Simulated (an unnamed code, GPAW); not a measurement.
# Polarisability and absorbance of two-dimensional AuI (model structure), part 2 of 3

Wanted: the polarisability per area and the absorbance of a AuI (model structure) sheet. The structure is a model built here, which may or may not match a known phase. The cell is first relaxed with the unnamed code.

GPAW 26.7.0; DFT, PBE, plane-wave PAW (GPAW data sets), scalar-relativistic, RPA, optical limit.

So far: Starting point; Relaxation.

## 3. Ground state

The self-consistent density comes first; it also tells whether there is a gap, which decides the occupations and the need for a Drude term.

This step: DFT, PBE, plane-wave PAW (GPAW data sets), scalar-relativistic, ground state (GPAW 26.7.0).

The cell differs from the one that the last finished run ended in (c 30.795 → 19.600 Å).

File gs.py:

```python
from ase import Atoms
from ase.dft.bandgap import bandgap
from gpaw import GPAW, PW, FermiDirac

atoms = Atoms(['Au', 'Au', 'I', 'I'],
              cell=[[4.221062219100, 0.000000000000, 0.000000000000],
                    [0.000000000000, 4.221062219100, 0.000000000000],
                    [0.000000000000, 0.000000000000, 19.600000000000]],
              scaled_positions=[[0.500000000000, 0.000000000000, 0.500000000000],
                                [1.000000000000, 0.500000000000, 0.500000000000],
                                [0.000000000000, 1.000000000000, 0.395254899000],
                                [0.500000000000, 0.500000000000, 0.604745101000]],
              pbc=[True, True, False])
atoms.calc = GPAW(mode=PW(450), xc='PBE', kpts={'size': (5, 5, 1), 'gamma': True},
                  occupations=FermiDirac(0.05), maxiter=150, txt='gs.txt')
print('energy (eV)', atoms.get_potential_energy())
print('Fermi level (eV)', atoms.calc.get_fermi_level())
print('valence electrons', atoms.calc.get_number_of_electrons())
print('gap (eV)', bandgap(atoms.calc, output=None)[0])
print('direct gap (eV)', bandgap(atoms.calc, direct=True, output=None)[0])
atoms.calc.write('gs.gpw')
```

Started as:

```
> OMP_NUM_THREADS=1 python gs.py
```

Numbers of over 12 decimals in the logs are rounded to 6 here.

Output:

```text
__  _  _
 | _ |_)|_||  |
 |__||  | ||/\| - 26.7.0

Versions:
  Python: 3.12.14
  ASE:    3.29.0
  Numpy:  2.5.5
  Scipy:  1.18.1
  Libxc:  7.0.0

Input parameters:
  mode=PW(ecut=450.000000),
  kpts=MonkhorstPack(size=(5, 5, 1), gamma=True),
  maxiter=150,
  occupations=Occupations(name='fermi-dirac', width=0.05, fixmagmom=False),
  xc=XC(name='PBE')

Diagonalizing LCAO Hamiltonian
Converting LCAO to pw mode
    .---------.
   /|         |
  / |         |
 *  |         |
 |  |         |
 |  |         |
 |  |         |
 |  |         |
 |  |         |
 |  |         |
 |  |         |
 |  |  I      |
 |  |         |
 |  |         |
 | Au         |
 |  | Au      |
 |  |         |
 |  |         |
 I  |         |
 |  |         |
 |  |         |
 |  |         |
 |  |         |
 |  |         |
 |  .---------.
 | /         /
 |/         /
 *---------*

Atoms  # Å, Bohr magnetons
|   | symbol |        x |        y |         z |    initial magnetic moments |
| 0 |     Au | 2.110531 | 0.000000 |  9.800000 | ( 0.0000,  0.0000,  0.0000) |
| 1 |     Au | 4.221062 | 2.110531 |  9.800000 | ( 0.0000,  0.0000,  0.0000) |
| 2 |      I | 0.000000 | 4.221062 |  7.746996 | ( 0.0000,  0.0000,  0.0000) |
| 3 |      I | 2.110531 | 2.110531 | 11.853004 | ( 0.0000,  0.0000,  0.0000) |

Unit cell  # Å
| periodic |        x |        y |         z |   lengths |    angles |
|      yes | 4.221062 | 0.000000 |  0.000000 |  4.221062 | 90.000000 |
|      yes | 0.000000 | 4.221062 |  0.000000 |  4.221062 | 90.000000 |
|       no | 0.000000 | 0.000000 | 19.600000 | 19.600000 | 90.000000 |

Number of symmetries: 8
Symmetry operations  # r_c * U_cc + t_c -> r_c
|   | kind |            matrix            |
| 0 |  E   |  1, 0, 0,  0, 1, 0,  0, 0, 1 |
| 1 |  σ   |  1, 0, 0,  0,-1, 0,  0, 0, 1 |
| 2 |  σ   |  0, 1, 0,  1, 0, 0,  0, 0, 1 |
| 3 |  C4  |  0, 1, 0, -1, 0, 0,  0, 0, 1 |
| 4 |  C4  |  0,-1, 0,  1, 0, 0,  0, 0, 1 |
| 5 |  σ   |  0,-1, 0, -1, 0, 0,  0, 0, 1 |
| 6 |  σ   | -1, 0, 0,  0, 1, 0,  0, 0, 1 |
| 7 |  C2  | -1, 0, 0,  0,-1, 0,  0, 0, 1 |

BZ-sampling:
  Number of BZ points: 25
  Number of IBZ points: 6

  Monkhorst-Pack size: [5, 5, 1]
  Monkhorst-Pack shift: [0, 0, 0]

K-points  # in reciprocal-cell coordinates
|   |                                coordinates |     weight |
| 0 | (  0.00000000,   0.00000000,   0.00000000) | 0.04000000 |
| 1 | (  0.20000000,   0.00000000,   0.00000000) | 0.16000000 |
| 2 | (  0.20000000,   0.20000000,   0.00000000) | 0.16000000 |
| 3 | (  0.40000000,   0.00000000,   0.00000000) | 0.16000000 |
| 4 | (  0.40000000,   0.20000000,   0.00000000) | 0.32000000 |
| 5 | (  0.40000000,   0.40000000,   0.00000000) | 0.16000000 |

Plane wave coefficients: 7595
Cutoff: 450.000000 eV

Spin-components: 1 (collinear spins)
Bands:           26
Projectors:      22
Spin-degeneracy: 2
Datatype:        complex128

Parallelization:
  kpt:    1
  domain: 1
  band:   1

Density:
  Valence electrons: 36.0
  Components: 1
  Grid points: [21 21 96]
  Charge: 0.0  # |e|

Potential:
  Grid points: [21 21 96]

species:
  Au:
    name:    Gold
    id:
    Z:       79.0
    valence: 11
    core:    68
    charge:  0.0  # [|e|]
    compensation charges:
      type: gauss
      rc: 0.42  # [Å]
      lmax: 2
    cutoffs:
      filter: 2.33  # [Å]
      core: 2.81  # [Å]
    projectors
    | kind |    occ | energy [eV] | rcut [Å] |
    |   6s |  1.000 |      -5.728 |    1.323 |
    |   6p |  0.000 |      -0.775 |    1.323 |
    |   5d | 10.000 |      -6.891 |    1.323 |
    |    s |        |      21.484 |    1.323 |
    |    p |        |      26.436 |    1.323 |
    |    d |        |      20.321 |    1.323 |

    Using partial waves for Au as LCAO basis

  I:
    name:    Iodine
    id:
    Z:       53.0
    valence: 7
    core:    46
    charge:  0.0  # [|e|]
    compensation charges:
      type: gauss
      rc: 0.37  # [Å]
      lmax: 2
    cutoffs:
      filter: 2.06  # [Å]
      core: 2.90  # [Å]
    projectors
    | kind |    occ | energy [eV] | rcut [Å] |
    |   5s |  2.000 |     -17.382 |    1.164 |
    |   5p |  5.000 |      -7.088 |    1.164 |
    |    s |        |       9.829 |    1.164 |
    |    p |        |      20.123 |    1.164 |
    |    d |        |       0.000 |    1.164 |

    Using partial waves for I as LCAO basis

Reference energy: -1420278.133551  # eV

eigensolver:
  PPCG
  Converge bands: occupied
  niter=2

density mixing:
  MSR1-Mixer
  Pratt-step length: 0.05
  Maximum mixing coefficient: 0.75
  Old densities: 10
  SVD Regularization: 0.005
  Good broyden scale: 1.0
  Trust region scale: 1.0
  Backstep threshold: 4.0
  History deletion threshold: 6.0
  Fourier metric: weight=20.0, sigma=0.015

occupation numbers:
  Fermi-Dirac:
    width: 0.0500  # eV

poisson solver:
  ecut: 3600.000000  # eV

xc functional:
  name: PBE with 2 nearest neighbor stencil

convergence criteria:
- Maximum [total energy] change in last 3 cyles: 0.0005 eV / valence electron
- Maximum integral of absolute [dens]ity change: 0.0001 electrons / valence electron
- Maximum integral of absolute [eigenst]ate change: 4e-08 eV^2 / valence electron
maximum number of iterations: 150

SCF iterations
|iter     |      energy | eigst |  dens |
|iter:   1||   -9.262115 | -0.18 |       |
|iter:   2||   -9.169650 | -2.04 | -1.30 |
|iter:   3||   -8.911921 | -1.46 | -1.34 |
|iter:   4||   -8.897346 | -3.01 | -1.87 |
|iter:   5||   -8.897359c| -3.22 | -2.13 |
|iter:   6||   -8.894919c| -3.67 | -2.36 |
|iter:   7||   -8.894937c| -5.35 | -3.19 |
|iter:   8||   -8.894941c| -5.82 | -3.72 |
|iter:   9||   -8.894931c| -6.41 | -3.77 |
|iter:  10||   -8.894931c| -7.78c| -4.52c|

Converged in 10 steps
Energy contributions relative to reference atoms: (reference = -1420278.133551)

Energy contributions:
  Kinetic:          -1.598342
  Coulomb:           0.395260
  Zero:              0.116383
  External:          0.000000
  Xc:               -7.808228
  Entropy:          -0.000008
  Spinorbit:         0.000000
  ----------------------------
  Free energy:      -8.894935
  Extrapolated:     -8.894931

dipole moment: (-34.885473, -34.885473, 0.000071)  # |e|*Ang

Fermi level: -1.345
Eigenvalues  # (at kpt = [0.000, 0.000, 0.000])
| band index |      eig [eV] | occ [0-2] |
|          0 |       -14.688 |     2.000 |
|        ... |               |           |
|         10 |        -4.419 |     2.000 |
|         11 |        -3.585 |     2.000 |
|         12 |        -3.497 |     2.000 |
|         13 |        -3.017 |     2.000 |
|         14 |        -3.017 |     2.000 |
|         15 |        -2.754 |     2.000 |
|         16 |        -1.898 |     2.000 |
|         17 |        -1.898 |     2.000 |
|         18 |        -0.876 |     0.000 |
|         19 |         2.146 |     0.000 |
|         20 |         2.193 |     0.000 |
|         21 |         2.977 |     0.000 |
|         22 |         3.401 |     0.000 |
|         23 |         3.525 |     0.000 |
|         24 |         3.525 |     0.000 |
|         25 |         3.772 |     0.000 |

Gap: 1.022 eV
Transition (v -> c):
  (s=0, k=0, n=17, [0.00, 0.00, 0.00]) -> (s=0, k=0, n=18, [0.00, 0.00, 0.00])
No difference between direct/indirect transitions
vacuum-level: 3.365  # V

--- standard output ---
energy (eV) -8.894931
Fermi level (eV) -1.344957
valence electrons 36.0
gap (eV) 1.022483
direct gap (eV) 1.022483
```

Read-outs, printed or worked out from the files:

| Quantity | Value |
| --- | --- |
| energy | -8.895 eV |
| Fermi energy | -1.345 eV |
| gap on the k-mesh | 1.022 eV |
| direct gap on the mesh | 1.022 eV |
| electrons | 36 |

There is a gap, 1.02 eV on this mesh (points off the mesh can give less), so no carriers' term is needed.

## 4. Bands for the response

The response needs many more empty bands than the density does.

This step: DFT, PBE, plane-wave PAW (GPAW data sets), scalar-relativistic, bands at fixed density (GPAW 26.7.0).

File nscf.py:

```python
from ase.dft.bandgap import bandgap
from gpaw import GPAW, FermiDirac

calc = GPAW('gs.gpw').fixed_density(kpts={'size': (16, 16, 1), 'gamma': True}, nbands=77, convergence={'bands': 71},
                                    occupations=FermiDirac(0.001), txt='nscf.txt')
print('gap (eV)', bandgap(calc, output=None)[0])
print('direct gap (eV)', bandgap(calc, direct=True, output=None)[0])
print('top band over the Fermi level (eV)', min(calc.get_eigenvalues(kpt=k)[70] for k in range(len(calc.get_ibz_k_points()))) - calc.get_fermi_level())
calc.write('full.gpw', mode='all')
```

Started as:

```
> OMP_NUM_THREADS=1 python nscf.py
```

Output:

```text
Diagonalizing LCAO Hamiltonian
Converting LCAO to pw mode
convergence criteria:
- Maximum integral of absolute [eigenst]ate change: 4e-08 eV^2 / valence electron
maximum number of iterations: 150

SCF iterations
|iter     |      energy | eigst |  dens |
|iter:   1||             | +3.50 |       |
|iter:   2||             | +2.15 |       |
|iter:   3||             | +1.33 |       |
|iter:   4||             | +0.48 |       |
|iter:   5||             | -0.19 |       |
|iter:   6||             | -0.68 |       |
|iter:   7||             | -1.19 |       |
|iter:   8||             | -1.61 |       |
|iter:   9||             | -2.08 |       |
|iter:  10||             | -2.50 |       |
|iter:  11||             | -2.96 |       |
|iter:  12||             | -3.40 |       |
|iter:  13||             | -3.87 |       |
|iter:  14||             | -4.34 |       |
|iter:  15||             | -4.80 |       |
|iter:  16||             | -5.25 |       |
|iter:  17||             | -5.69 |       |
|iter:  18||             | -6.12 |       |
|iter:  19||             | -6.55 |       |
|iter:  20||             | -6.93 |       |
|iter:  21||             | -7.30 |       |
|iter:  22||             | -7.51c|       |
SCF steps: 22
  __  _  _
 | _ |_)|_||  |
 |__||  | ||/\| - 26.7.0

Versions:
  Python: 3.12.14
  ASE:    3.29.0
  Numpy:  2.5.5
  Scipy:  1.18.1
  Libxc:  7.0.0

Input parameters:
  mode=PW(ecut=450.000000),
  convergence={'bands': 71},
  gpts=array([21, 21, 96]),
  kpts=MonkhorstPack(size=(16, 16, 1), gamma=True),
  maxiter=150,
  nbands=77,
  occupations=Occupations(name='fermi-dirac', width=0.001, fixmagmom=False),
  parallel={},
  xc=XC(name='PBE')

--- standard output ---
gap (eV) 1.022483
direct gap (eV) 1.022483
top band over the Fermi level (eV) 17.323583
```

## 5. Dielectric function, RPA

Transitions between filled and empty bands, summed over the zone, give the optical response, so mesh, band count and broadening shape it.

The induced potential is part of this response.

This step: DFT, PBE, plane-wave PAW (GPAW data sets), scalar-relativistic, RPA, optical limit (GPAW 26.7.0).

File df.py:

```python
from gpaw.response.df import DielectricFunction

df = DielectricFunction('full.gpw', frequencies={'type': 'nonlinear', 'domega0': 0.03, 'omega2': 8},
                        ecut=80,
                        eta=0.1,
                        nbands=71,
                        truncation='2D',
                        txt='df.txt')
for direction in ['x', 'z']:
    df.get_polarizability(xc='RPA', direction=direction, filename=f'df_{direction}.csv')
```

Started as:

```
> OMP_NUM_THREADS=1 python df.py
```

Output:

```text
Using integrator: PointIntegrator
NonLinearFrequencyDescriptor(from 0.000 to 32.324 eV, 404 points)
Nonperiodic BCs:  [False False  True]
Using integrator: PointIntegrator
NonLinearFrequencyDescriptor(from 0.000 to 32.324 eV, 404 points)
Nonperiodic BCs:  [False False  True]

Calculating chi0 body with:
    Ground state adapter containing:
    Number of spins: 1
    Number of kpoints: 256
    Number of irreducible kpoints: 45
    Number of completely occupied states: 18
    Number of partially occupied states: 18

    Linear response parametrization:
    q_c: [0.0, 0.0, 0.0]
    Number of frequency points: 404
    Planewave cutoff: 80.0
    Number of bands: 71
    Number of planewaves: 545
    Broadening (eta): 0.1

Integrating chi0 body.

Symmetries of q_c:
    Direct symmetries (Uq -> q): 8
    Indirect symmetries (TUq -> q): 8
In total 16 allowed symmetries.

45 groups of equivalent kpoints. 82.421875% reduction.

Integral kind: spectral function

Calculating chi0 optical extensions with:
    Ground state adapter containing:
    Number of spins: 1
    Number of kpoints: 256
    Number of irreducible kpoints: 45
    Number of completely occupied states: 18
    Number of partially occupied states: 18

    Linear response parametrization:
    Number of frequency points: 404
    Planewave cutoff: 80.0
    Number of bands: 71
    Number of planewaves: 545
    Broadening (eta): 0.1
Integrating chi0 head and wings.

Symmetries of q_c:
    Direct symmetries (Uq -> q): 8
    Indirect symmetries (TUq -> q): 8
In total 16 allowed symmetries.

45 groups of equivalent kpoints. 82.421875% reduction.

Integral kind: spectral function wings
```

Read-outs, printed or worked out from the files:

* static polarisability along x: 3.445 Å
* strongest absorbance peak: 5.939 eV
* peak absorbance: 15.79 %

Some rows of df_x.csv (energy; Re and Im without local fields; Re and Im with them):

```text
0.000000, 3.954684, -0.000000, 3.444778, -0.000000
0.460735, 4.108763, 0.077702, 3.576362, 0.066159
0.943989, 4.977154, 0.720005, 4.311461, 0.599030
1.451455, 3.624995, 1.864078, 3.210391, 1.597498
1.984998, 2.637175, 1.946815, 2.486201, 1.816780
2.546682, 3.389949, 0.741209, 2.908355, 0.683668
3.138794, 3.596730, 1.474235, 3.124925, 1.451252
3.763875, 3.633632, 2.517016, 3.160260, 2.439425
4.424758, 4.193720, 3.874748, 3.266444, 3.588586
5.124608, 2.910188, 4.489273, 1.255344, 4.259390
5.866977, 0.967464, 7.676327, 1.498772, 4.796597
6.655862, -1.648847, 4.860645, -0.251386, 3.841758
7.495775, -1.766265, 2.170722, -1.450631, 2.046811
8.391833, -1.224433, 1.425559, -1.084252, 1.253148
9.349861, -0.944632, 1.178453, -0.782280, 0.973282
10.376517, -0.893532, 1.160422, -0.543865, 0.952783
11.479449, -0.847300, 0.934600, -0.595490, 0.814118
12.667487, -0.686076, 0.787813, -0.438242, 0.691104
13.950874, -0.796944, 0.681487, -0.468821, 0.664563
15.341572, -0.684358, 0.439489, -0.431486, 0.544642
16.853625, -0.558459, 0.402106, -0.398688, 0.453421
```

(Continued in part 3 of 3.)

[Machine, clock and banner lines and Python warnings are left out of the logs.]

[Logs are printed without paths, hosts, clocks, repeated set-up lines and the standing remarks that a program may print on its own settings, such as how far it seeks lower states.]

[Hosts, paths, dates, database ids (printed as entryN), source tags and the programs' standing remarks are cut or masked in the printed files.]
